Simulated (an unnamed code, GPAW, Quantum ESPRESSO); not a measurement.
# Bands by layer and vacuum level of the (100) face of fcc Ag (10-atom slab), part 4 of 9

Aim: the bands that angle-resolved photoemission would see on the (100) face of fcc Ag (10-atom slab), and the vacuum level.

From the literature, measured:
- Work function, bare Ag(001) substrate: 4.36 eV (photoemission secondary electron cut-off; sputtered and annealed single crystal in UHV). “Tunable Energy Level Alignment in the Multilayers of Carboxylic Acids on Silver”, 2022, arxiv:2204.02141.
- Work function, clean Ag(100) surface: 4.38 eV (synchrotron photoelectron spectroscopy, secondary electron cut-off; sputtered and annealed single crystal in UHV). “Robust Dipolar Layers between Organic Semiconductors and Silver for Energy-Level Alignment”, 2023, arxiv:2312.08233.
- Work function, clean Ag(100): 4.64 eV (photoelectric measurement; bulk silver surface, earlier work; Literature value quoted for comparison). Quoted in “Spatial inhomogeneity and temporal dynamics of a 2D electron gas in interaction with a 2D adatom gas”, 2016, arxiv:1610.05007.

unnamed code, Quantum ESPRESSO 7.5 and GPAW 26.7.0; DFT, PBEsol, plane-wave PAW, default files, scalar-relativistic (the session's first sound run).

So far, work function, upper face (eV): step 3 (relaxation, PBEsol) 4.39; step 4 (layer-resolved bands, DOS and potential, PBEsol) 4.38; step 5 (with spin–orbit coupling, PBEsol spin-orbit) 4.38.

### Step 6. Quantum ESPRESSO: self-consistent run

This step: DFT, PBEsol, plane waves, ultrasoft GBRV pseudopotentials, scalar-relativistic (Quantum ESPRESSO 7.5).

The main run's cell is run in Quantum ESPRESSO, with other potentials, to see which digits hang on the program.

scf.in reads:

```
&control
  calculation = 'scf'
  prefix = 'pes'
  outdir = './tmp'
  pseudo_dir = './pp'
  tprnfor = .true.
/
&system
  ibrav = 0
  nat = 10
  ntyp = 1
  ecutwfc = 40.0
  ecutrho = 200.0
  occupations = 'smearing'
  nbnd = 106
  smearing = 'fd'
  degauss = 0.00367
/
&electrons
  conv_thr = 6e-08
  mixing_beta = 0.3
  electron_maxstep = 120
  mixing_mode = 'local-TF'
/
ATOMIC_SPECIES
Ag 107.8682 ag_pbesol_v1.4.uspp.F.UPF
CELL_PARAMETERS angstrom
 2.888884754 0.000000000 0.000000000
 -2.888884754 2.888884754 0.000000000
 0.000000000 0.000000000 31.384750000
ATOMIC_POSITIONS crystal
Ag 1.000000000 1.000000000 0.788142540
Ag 1.000000000 0.500000000 0.725475714
Ag 1.000000000 1.000000000 0.661393929
Ag 1.000000000 0.500000000 0.597631015
Ag 1.000000000 1.000000000 0.532543672
Ag 1.000000000 0.500000000 0.467456328
Ag 1.000000000 1.000000000 0.402368985
Ag 1.000000000 0.500000000 0.338606071
Ag 1.000000000 1.000000000 0.274524286
Ag 1.000000000 0.500000000 0.211857461
K_POINTS automatic
18 18 1 0 0 0
```

The run is started by

```console
$ OMP_NUM_THREADS=1 mpirun -n 8 pw.x -nk 8 -in scf.in > scf.out
```

The program printed:

```text
Program PWSCF v.7.5 starts

     This program is part of the open-source Quantum ESPRESSO suite
     for quantum simulation of materials; please cite
         "P. Giannozzi et al., J. Phys.:Condens. Matter 21 395502 (2009);
         "P. Giannozzi et al., J. Phys.:Condens. Matter 29 465901 (2017);
         "P. Giannozzi et al., J. Chem. Phys. 152 154105 (2020);
          URL
     in publications or presentations arising from this work. More details at

     Parallel version (MPI & OpenMP), running on       8 processor cores
     Number of MPI processes:                 8
     Threads/MPI process:                     1

     MPI processes distributed on     1 nodes
     176354 MiB available memory on the printing compute node when the environment starts

     Current dimensions of program PWSCF are:
     Max number of different atomic species (ntypx) = 10
     Max number of k-points (npk) =  40000
     Max angular momentum in pseudopotentials (lmaxx) =  4
     Message from routine setup:
     using ibrav=0 with symmetry is DISCOURAGED, use correct ibrav instead

     K-points division:     npool     =       8
     Subspace diagonalization in iterative solution of the eigenvalue problem:
     a serial algorithm will be used

     G-vector sticks info
     --------------------
     sticks:   dense  smooth     PW     G-vecs:    dense   smooth      PW
     Sum         481     373    121                84571    60323   10831

     Using Slab Decomposition

     bravais-lattice index     =            0
     lattice parameter (alat)  =       5.4592  a.u.
     unit-cell volume          =    1767.5663 (a.u.)^3
     number of atoms/cell      =           10
     number of atomic types    =            1
     number of electrons       =       190.00
     number of Kohn-Sham states=          106
     kinetic-energy cutoff     =      40.0000  Ry
     charge density cutoff     =     200.0000  Ry
     scf convergence threshold =      6.0E-08
     mixing beta               =       0.3000
     number of iterations used =            8  local-TF  mixing
     Exchange-correlation= SLA  PW   PSX  PSC
                           (   1   4  10   8   0   0   0)

     celldm(1)=   5.459201  celldm(2)=   0.000000  celldm(3)=   0.000000
     celldm(4)=   0.000000  celldm(5)=   0.000000  celldm(6)=   0.000000

     crystal axes: (cart. coord. in units of alat)
               a(1) = (   1.000000   0.000000   0.000000 )
               a(2) = (  -1.000000   1.000000   0.000000 )
               a(3) = (   0.000000   0.000000  10.863967 )

     reciprocal axes: (cart. coord. in units 2 pi/alat)
               b(1) = (  1.000000  1.000000 -0.000000 )
               b(2) = (  0.000000  1.000000  0.000000 )
               b(3) = (  0.000000 -0.000000  0.092047 )

     PseudoPot. # 1 for Ag read from file:
     ./pp/ag_pbesol_v1.4.uspp.F.UPF
     Pseudo is Ultrasoft + core correction, Zval = 19.0
     Generated by new atomic code, or converted to UPF format
     Using radial grid of  887 points,  6 beta functions with:
                l(1) =   0
                l(2) =   0
                l(3) =   1
                l(4) =   1
                l(5) =   2
                l(6) =   2
     Q(r) pseudized with  6 coefficients,  rinner =    1.300   1.300   1.300
                                                       1.300   1.300

     atomic species   valence    mass     pseudopotential
     Ag               19.00   107.86820     Ag( 1.00)

     16 Sym. Ops., with inversion, found ( 8 have fractional translation)

   Cartesian axes

     site n.     atom                  positions (alat units)
         1        Ag     tau(   1) = (   0.0000000   1.0000000   8.5623549  )
         2        Ag     tau(   2) = (   0.5000000   0.5000000   7.8815446  )
         3        Ag     tau(   3) = (   0.0000000   1.0000000   7.1853621  )
         4        Ag     tau(   4) = (   0.5000000   0.5000000   6.4926439  )
         5        Ag     tau(   5) = (   0.0000000   1.0000000   5.7855371  )
         6        Ag     tau(   6) = (   0.5000000   0.5000000   5.0784303  )
         7        Ag     tau(   7) = (   0.0000000   1.0000000   4.3713236  )
         8        Ag     tau(   8) = (   0.5000000   0.5000000   3.6786053  )
         9        Ag     tau(   9) = (   0.0000000   1.0000000   2.9824229  )
        10        Ag     tau(  10) = (   0.5000000   0.5000000   2.3016126  )

     number of k points=    55  Fermi-Dirac smearing, width (Ry)=  0.0037
                       cart. coord. in units 2pi/alat
        k(    1) = (   0.0000000   0.0000000   0.0000000), wk =   0.0061728
        k(    2) = (   0.0000000   0.0555556   0.0000000), wk =   0.0246914
        k(    3) = (   0.0000000   0.1111111   0.0000000), wk =   0.0246914
        k(    4) = (   0.0000000   0.1666667   0.0000000), wk =   0.0246914
        k(    5) = (   0.0000000   0.2222222   0.0000000), wk =   0.0246914
        k(    6) = (   0.0000000   0.2777778   0.0000000), wk =   0.0246914
        k(    7) = (   0.0000000   0.3333333   0.0000000), wk =   0.0246914
        k(    8) = (   0.0000000   0.3888889   0.0000000), wk =   0.0246914
        k(    9) = (   0.0000000   0.4444444   0.0000000), wk =   0.0246914
        k(   10) = (   0.0000000  -0.5000000   0.0000000), wk =   0.0123457
        k(   11) = (   0.0555556   0.0555556   0.0000000), wk =   0.0246914
        k(   12) = (   0.0555556   0.1111111   0.0000000), wk =   0.0493827
        k(   13) = (   0.0555556   0.1666667   0.0000000), wk =   0.0493827
        k(   14) = (   0.0555556   0.2222222   0.0000000), wk =   0.0493827
        k(   15) = (   0.0555556   0.2777778   0.0000000), wk =   0.0493827
        k(   16) = (   0.0555556   0.3333333   0.0000000), wk =   0.0493827
[...]
k(   48) = (   0.3333333   0.4444444   0.0000000), wk =   0.0493827
        k(   49) = (   0.3333333   0.5000000   0.0000000), wk =   0.0246914
        k(   50) = (   0.3888889   0.3888889   0.0000000), wk =   0.0246914
        k(   51) = (   0.3888889   0.4444444   0.0000000), wk =   0.0493827
        k(   52) = (   0.3888889   0.5000000   0.0000000), wk =   0.0246914
        k(   53) = (   0.4444444   0.4444444   0.0000000), wk =   0.0246914
        k(   54) = (   0.4444444   0.5000000   0.0000000), wk =   0.0246914
        k(   55) = (  -0.5000000  -0.5000000   0.0000000), wk =   0.0061728

     Dense  grid:    84571 G-vectors     FFT dimensions: (  25,  36, 270)

     Smooth grid:    60323 G-vectors     FFT dimensions: (  24,  32, 240)

[...]
Davidson diagonalization with overlap
     ethr =  4.41E-09,  avg # of iterations =  2.1

     negative rho (up, down):  2.611E-03 0.000E+00

     total energy              =   -2955.40982806 Ry
     estimated scf accuracy    <       0.00000229 Ry

     iteration # 13     ecut=    40.00 Ry     beta= 0.30
     Davidson diagonalization with overlap
     ethr =  1.21E-09,  avg # of iterations =  1.7

     negative rho (up, down):  2.688E-03 0.000E+00

     total energy              =   -2955.40982845 Ry
     estimated scf accuracy    <       0.00000012 Ry

     iteration # 14     ecut=    40.00 Ry     beta= 0.30
     Davidson diagonalization with overlap
     ethr =  6.36E-11,  avg # of iterations =  2.0

     negative rho (up, down):  2.674E-03 0.000E+00

     total energy              =   -2955.40982855 Ry
     estimated scf accuracy    <       0.00000013 Ry

     iteration # 15     ecut=    40.00 Ry     beta= 0.30
     Davidson diagonalization with overlap
     ethr =  6.36E-11,  avg # of iterations =  1.8

     negative rho (up, down):  2.667E-03 0.000E+00

     End of self-consistent calculation

          k = 0.0000 0.0000 0.0000 (  7623 PWs)   bands (ev):

   -82.2544 -82.2544 -82.2267 -82.2266 -82.2122 -82.2118 -82.1890 -82.1778
   -81.9303 -81.9303 -45.7995 -45.7982 -45.7597 -45.7452 -45.7190 -45.7189
   -45.7189 -45.7188 -45.7115 -45.6887 -45.6887 -45.6871 -45.6870 -45.6824
   -45.6616 -45.6616 -45.6580 -45.6559 -45.6559 -45.6403 -45.6403 -45.6258
   -45.6172 -45.6171 -45.4219 -45.4218 -45.3956 -45.3956 -45.3956 -45.3956
     1.8552   2.0889   2.5644   3.0906   3.2366   3.2995   3.3716   3.4252
     3.5230   3.5575   3.6065   3.7940   3.8395   3.8884   4.0289   4.2991
     4.5284   4.7161   4.8540   4.9019   4.9019   4.9141   4.9747   4.9747
     5.1801   5.1801   5.4127   5.4127   5.6914   5.7026   5.7026   5.7273
     5.8672   5.9162   5.9367   5.9608   5.9785   6.0428   6.0429   6.0752
     6.1756   6.3081   6.3572   6.3591   6.3591   6.4605   6.5845   6.6346
     6.6346   6.6860   6.7602   6.7693   6.8460   6.8460   6.9586   6.9586
     7.3094   8.4854   9.6824  10.7441  11.2392  13.2511  14.0806  15.4510
    16.8451  17.8917

          k = 0.0000 0.0556 0.0000 (  7617 PWs)   bands (ev):

   -82.2542 -82.2542 -82.2265 -82.2264 -82.2121 -82.2117 -82.1888 -82.1778
   -81.9301 -81.9301 -45.7986 -45.7973 -45.7597 -45.7466 -45.7227 -45.7207
   -45.7184 -45.7184 -45.7119 -45.6937 -45.6883 -45.6882 -45.6867 -45.6811
[...]
16.8726  17.9292

          k = 0.0000 0.1111 0.0000 (  7601 PWs)   bands (ev):

[...]
16.9476  18.0209

          k = 0.0000 0.1667 0.0000 (  7585 PWs)   bands (ev):

[...]
16.9217  17.4332

          k = 0.0000 0.2222 0.0000 (  7581 PWs)   bands (ev):

[...]
16.0504  16.3592

          k = 0.0000 0.2778 0.0000 (  7581 PWs)   bands (ev):

[...]
15.1965  15.4743

          k = 0.0000 0.3333 0.0000 (  7565 PWs)   bands (ev):

[...]
14.8936  15.4780

          k = 0.0000 0.3889 0.0000 (  7541 PWs)   bands (ev):

[...]
14.9320  15.0201

          k = 0.0000 0.4444 0.0000 (  7563 PWs)   bands (ev):

[...]
14.7630  14.7696

          k = 0.0000-0.5000 0.0000 (  7554 PWs)   bands (ev):

[...]
14.6866  14.6866

          k = 0.0556 0.0556 0.0000 (  7625 PWs)   bands (ev):

[...]
16.8997  17.9683

          k = 0.0556 0.1111 0.0000 (  7610 PWs)   bands (ev):

[...]
16.9743  18.0675

          k = 0.0556 0.1667 0.0000 (  7574 PWs)   bands (ev):

[...]
16.9675  17.5000

          k = 0.0556 0.2222 0.0000 (  7585 PWs)   bands (ev):

[...]
16.1237  16.4172

          k = 0.0556 0.2778 0.0000 (  7581 PWs)   bands (ev):

[...]
15.2586  15.5283

          k = 0.0556 0.3333 0.0000 (  7570 PWs)   bands (ev):

[...]
k = 0.0556 0.3889 0.0000 (  7559 PWs)   bands (ev):

[...]
k = 0.3333 0.3889 0.0000 (  7496 PWs)   bands (ev):

[...]
k = 0.3333 0.4444 0.0000 (  7490 PWs)   bands (ev):

[...]
16.2208  16.2728

          k = 0.3333 0.5000 0.0000 (  7470 PWs)   bands (ev):

[...]
16.1257  16.1257

          k = 0.3889 0.3889 0.0000 (  7492 PWs)   bands (ev):

[...]
16.4348  16.7584

          k = 0.3889 0.4444 0.0000 (  7488 PWs)   bands (ev):

[...]
16.5868  16.7189

          k = 0.3889 0.5000 0.0000 (  7470 PWs)   bands (ev):

[...]
16.7033  16.7033

          k = 0.4444 0.4444 0.0000 (  7484 PWs)   bands (ev):

[...]
16.4226  16.4520

          k = 0.4444 0.5000 0.0000 (  7450 PWs)   bands (ev):

[...]
16.6879  16.6899

          k =-0.5000-0.5000 0.0000 (  7432 PWs)   bands (ev):

[...]
3.2400   3.2400   3.3514   3.3515   3.3899   3.3899   3.4897   3.4897
     3.5983   3.5983   3.7532   3.7532   3.8512   3.8512   4.0703   4.0703
     4.1579   4.1579   4.4786   4.4786   4.9899   4.9899   5.5244   5.5244
     6.0433   6.0433   6.0633   6.0633   6.2293   6.2293   6.4465   6.4465
     6.5671   6.5671   6.6176   6.6176   6.7168   6.7168   6.8919   6.8919
     6.9156   6.9156   6.9540   6.9540   6.9605   6.9605   6.9933   6.9933
     7.2032   7.2033  11.3711  11.3711  11.9238  11.9238  12.8038  12.8038
    13.8060  13.8060  14.9160  14.9160  16.1086  16.1087  16.4447  16.4494
    16.5234  16.5259

     the Fermi energy is     9.6820 ev

!    total energy              =   -2955.40982853 Ry
     estimated scf accuracy    <       0.00000002 Ry
     smearing contrib. (-TS)   =      -0.00156210 Ry
     internal energy E=F+TS    =   -2955.40826643 Ry

     The total energy is F=E-TS. E is the sum of the following terms:
     one-electron contribution =  -20660.16058021 Ry
     hartree contribution      =   10373.42796701 Ry
     xc contribution           =    -286.92227800 Ry
     ewald contribution        =    7618.24662477 Ry

     convergence has been achieved in  15 iterations

     negative rho (up, down):  2.667E-03 0.000E+00

     Forces acting on atoms (cartesian axes, Ry/au):

     atom    1 type  1   force =     0.00000000    0.00000000    0.00013419
     atom    2 type  1   force =     0.00000000    0.00000000   -0.00006114
     atom    3 type  1   force =     0.00000000    0.00000000    0.00079881
     atom    4 type  1   force =     0.00000000    0.00000000   -0.00612486
     atom    5 type  1   force =     0.00000000    0.00000000   -0.00002835
     atom    6 type  1   force =     0.00000000    0.00000000    0.00002835
     atom    7 type  1   force =     0.00000000    0.00000000    0.00612486
     atom    8 type  1   force =     0.00000000    0.00000000   -0.00079881
     atom    9 type  1   force =     0.00000000    0.00000000    0.00006114
     atom   10 type  1   force =     0.00000000    0.00000000   -0.00013419

     Total force =     0.008738     Total SCF correction =     0.001697
     SCF correction compared to forces is large: reduce conv_thr to get better values

     XML data file, charge density, pseudopotentials, collected wavefunctions

     Called by init_run:

     Called by electrons:

     Called by c_bands:

     Called by *egterg:

     Called by h_psi:

     General routines

     Parallel routines

=------------------------------------------------------------------------------=
   JOB DONE.
=------------------------------------------------------------------------------=
```

This step gave:

| Item | Value |
| --- | --- |
| free energy | -40210.3992 eV |
| Fermi energy | 9.682 eV |

### Step 7. Quantum ESPRESSO: planar potential

pp.x writes the bare plus Hartree potential and average.x takes its planar mean, whose flat part in the vacuum is the vacuum level.

pp.in reads:

```
&inputpp
  prefix = 'pes'
  outdir = './tmp'
  filplot = 'v.dat'
  plot_num = 11
/
```

average.in reads:

```
1
v.dat
1.0
400
3
3.779
```

The run is started by

```console
$ OMP_NUM_THREADS=1 pp.x -in pp.in > pp.out
$ OMP_NUM_THREADS=1 average.x < average.in > average.out
```

The program printed:

```text
[banner, memory and clock lines left out]
Program POST-PROC v.7.5 starts

          URL

     ./tmp/pes.save/

     IMPORTANT: XC functional enforced from input :
     Exchange-correlation= PBESOL
                           (   1   4  10   8   0   0   0)
     Any further DFT definition will be discarded
     Please, verify this is what you really want

     G-vector sticks info

     negative rho (up, down):  2.667E-03 0.000E+00

     Calling punch_plot, plot_num =  11
     Writing data to file  v.dat
     Message from routine chdens:
     namelist plot not found or invalid, exiting
```

Numbers from this step:

* work function, upper face: 4.401 eV
* work function, lower face: 4.401 eV

The planar mean, electrostatic potential oscillates, so the rows of the table below give means over windows of 2.04 Å about each position, cut where the curve ends. Its maxima inside the range that stand out by 2 % of the span (Å: eV): 7.6: -1.20, 9.7: -0.900, 11.6: -0.973, 13.7: -0.629, 15.7: -0.626, 17.7: -0.629, 19.8: -0.973, 21.7: -0.900, 23.8: -1.20. Its minima: 6.7: -19.0, 8.6: -19.2, 10.6: -19.1, 12.6: -19.1, 14.7: -19.1, 16.7: -19.1, 18.8: -19.1, 20.8: -19.1, 22.8: -19.2, 24.7: -19.0.

From the Fermi level. The planar mean, electrostatic potential by z; means over each step:

```tsv
z (Å)	planar mean, electrostatic potential (eV)
1.02	4.40
3.06	4.39
5.10	2.39
7.14	-9.09
9.18	-9.01
11.22	-9.07
13.26	-8.78
15.30	-8.76
17.34	-8.76
19.38	-9.09
21.42	-9.03
23.46	-9.41
25.50	-5.11
27.54	4.32
29.58	4.40
```

(Continued in part 5 of 9.)

[Logs are printed without paths, hosts, clocks, repeated set-up lines and the standing remarks that a program may print on its own settings, such as how far it seeks lower states.]

[Hosts, paths, dates, database ids (printed as entryN), source tags and the programs' standing remarks are cut or masked in the printed files.]

[Maps of the electrostatic potential energy from the unnamed code leave out the sawtooth potential of an applied field or a dipole correction, so their vacuum need not be flat; work functions include it.]
